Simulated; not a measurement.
# Sensitivity of the G0W0 gap of SnSe2 (P-3m1)

Aim: change settings of a G0W0 run on SnSe2 (P-3m1) and see what moves.

Calculated with an electronic-structure code; G0W0 on PBE, plane waves, PAW; PAW set soft_1.

This is a report of a sequence of runs, with most program output left out.

### Step 1. Starting point

The structure is trigonal, space group P-3m1 (No. 164). The conventional cell has a = 3.811 Å, b = 3.811 Å, c = 6.136 Å, α = 90.00°, β = 90.00°, γ = 120.00°. Sn has 6 Se at 2.72 Å nearest. Se has 3 Sn at 2.72 Å nearest. Farther neighbours and most contacts between anions are not listed.

Geometry: measured cell, ions relaxed with PBE. The runs that relaxed it are not among those shown.

### Step 2. The base run: 6×6×4 mesh, 175 empty bands, screening to 100 eV, PAW set soft_1 files

G0W0 replaces the xc potential by the self-energy, built once from these orbitals. Only a window of levels is corrected, while the sums run over the empty bands that the input names. This step takes PAW set soft_1 files.

Input file input.yaml:

```yaml
crystal:
  lattice:
    - [3.811, 0.0, 0.0]
    - [-1.9055, 3.3004228138, 0.0]
    - [0.0, 0.0, 6.136]
  atoms:
    - { symbol: Sn, position: [0.0, 0.0, 0.0] }
    - { symbol: Se, position: [0.3333333333, 0.6666666667, 0.2614399677] }
    - { symbol: Se, position: [0.6666666667, 0.3333333333, 0.7385600323] }
kpoints:
  mp_grid: { grid: [6, 6, 4] }
hamiltonian:
  xc: pbe
  pseudopotentials: { kind: paw, paw: { folder: soft_1 } }
scf:
  occupations: { method: fixed }
gw:
  n_empty_bands: 175
  ecut_chi: 100
  qp_bands: [v2, c2]
  qp_kpoints: band_edges
  screening: { model: contour_deformation }
```

Launch:

```console
> dft run input.yaml --threads 2 --pin off --max-ram 92160MiB --backend cuda --events-out ev --progress --plain --runs-dir out --devices 1 --max-vram 13GiB
```

Wall time 35 s (1 × NVIDIA H100 80GB HBM3 (shared by 6 runs) with 2 threads of AMD EPYC 7R13 (Zen 3), shared host); peak memory 1.3 GiB; 52 s of CPU time.

This step gave:

* bands summed: 198
* RPA ε∞ on this mesh (eigenvalues): 11.01, 14.43, 14.43
* plane waves in the screening matrix: 161
* q-points in the mesh: 144
* G0W0 gap on the mesh: 1.159 eV
* k of the valence top: 0, 0.1667, -0.25
* k of the conduction bottom: 0, -0.5, -0.5
* starting gap on the mesh: 0.7024 eV
* Z at the valence top: 0.7297
* Z at the conduction bottom: 0.7531
* least direct G0W0 gap on the computed points: 1.683 eV

The gap on the mesh goes from 0.70 eV to 1.16 eV, a correction of +0.46 eV. Between the two edge states, bare exchange in place of the xc potential would open the gap by 4.81 eV, and correlation takes back 4.35 eV.

### Step 3. Variant: potentials

Other atomic data (norm-conserving) test the pseudisation: the cutoff goes from 420 to 1170.09 eV, with the same valence electrons.

This step: G0W0 on PBE, plane waves, norm-conserving pseudopotentials.

Changes to input.yaml since step 2:

```diff
@@ -13,3 +13,3 @@
   xc: pbe
-  pseudopotentials: { kind: paw, paw: { folder: soft_1 } }
+  pseudopotentials: { kind: nc }
 scf:
```

Run time: 49 s. Hardware: 1 × NVIDIA H100 80GB HBM3 (shared by 6 runs) with 2 threads; peak memory 1.8 GiB.

The G0W0 gap on the mesh is 1.149 eV.

Against the base:

| setting | base | variant |
| --- | --- | --- |
| files | PAW set soft_1 | norm-conserving |

| quantity | variant | base |
| --- | --- | --- |
| starting gap on the mesh | 0.702 | 0.702 |
| G0W0 gap on the mesh | 1.149 | 1.159 |
| least direct G0W0 gap on the computed points | 1.649 | 1.683 |
| Z at the valence top | 0.729 | 0.730 |
| Z at the conduction bottom | 0.753 | 0.753 |

### Step 4. Variant: potentials

This step: G0W0 on PBE, plane waves, PAW.

Changes to input.yaml since step 3:

```diff
@@ -13,3 +13,3 @@
   xc: pbe
-  pseudopotentials: { kind: nc }
+  pseudopotentials: { kind: paw, source: dft }
 scf:
```

Elapsed: 36 s, on 1 × NVIDIA H100 80GB HBM3 (shared by 6 runs) with 2 threads; peak memory 1.5 GiB.

The G0W0 gap on the mesh is 1.158 eV.

Against the base:

| setting | base | variant |
| --- | --- | --- |
| files | PAW set soft_1 | hard PAW |

| quantity | variant | base |
| --- | --- | --- |
| starting gap on the mesh | 0.703 | 0.702 |
| G0W0 gap on the mesh | 1.158 | 1.159 |
| least direct G0W0 gap on the computed points | 1.685 | 1.683 |
| Z at the valence top | 0.730 | 0.730 |
| Z at the conduction bottom | 0.753 | 0.753 |

### Step 5. Variant: frequency model

A plasmon pole stands in for the full frequency dependence of the screening; this run shows what that costs in accuracy.

This step: G0W0 on PBE, plane waves, PAW; PAW set soft_1.

Changes to input.yaml since step 4:

```diff
@@ -13,3 +13,3 @@
   xc: pbe
-  pseudopotentials: { kind: paw, source: dft }
+  pseudopotentials: { kind: paw, paw: { folder: soft_1 } }
 scf:
@@ -21,2 +21,2 @@
   qp_kpoints: band_edges
-  screening: { model: contour_deformation }
+  screening: { model: godby_needs }
```

Wall time 63 s (1 × NVIDIA H100 80GB HBM3 (shared by 6 runs) with 2 threads); peak memory 1.6 GiB.

The G0W0 gap on the mesh is 1.202 eV.

Against the base:

| setting | base | variant |
| --- | --- | --- |
| frequency model | contour deformation | plasmon pole |

| quantity | variant | base |
| --- | --- | --- |
| starting gap on the mesh | 0.702 | 0.702 |
| G0W0 gap on the mesh | 1.202 | 1.159 |
| least direct G0W0 gap on the computed points | 1.746 | 1.683 |
| Z at the valence top | 0.780 | 0.730 |
| Z at the conduction bottom | 0.794 | 0.753 |

### Step 6. Summary of results

```yaml
base: 1.16 eV, 35 s
potentials: 1.15 eV, 49 s
potentials: 1.16 eV, 36 s
frequency_model: 1.20 eV, 63 s
```

In words: Potentials: the gap moves by −0.01 eV (the plane-wave cutoff goes from 420 to 1170.09 eV). Potentials: the gap moves by −0.0002 eV (the plane-wave cutoff goes from 420 to 640 eV). Frequency model: the gap moves by +0.04 eV. All runs here use a coarse mesh and modest cutoffs; they test settings and are not final values. The 6×6×4 mesh is coarse for this cell (its supercell is 23 Å along the shortest edge). The RPA ε∞ on it, from the PBE start, is 11.01 and 14.43; such meshes misread the long-range screening, most where the gap is narrow. The many-body steps are scalar-relativistic: spin-orbit coupling is not in them.

[Paths, hosts, dates, memory and timing lines, banners, echoed tables and standing remarks are left out of the program output.]

[Logs are printed without paths, hosts, clocks, repeated set-up lines and the standing remarks that a program may print on its own settings, such as how far it seeks lower states.]

[Runs of the session that timed out or met a known fault of the program may be left out.]

[Cells called generated may have been cut or substituted from an entry of the Crystallography Open Database or the Materials Project.]

[Hosts, paths, dates, database ids (printed as entryN), source tags and the programs' standing remarks are cut or masked in the printed files.]
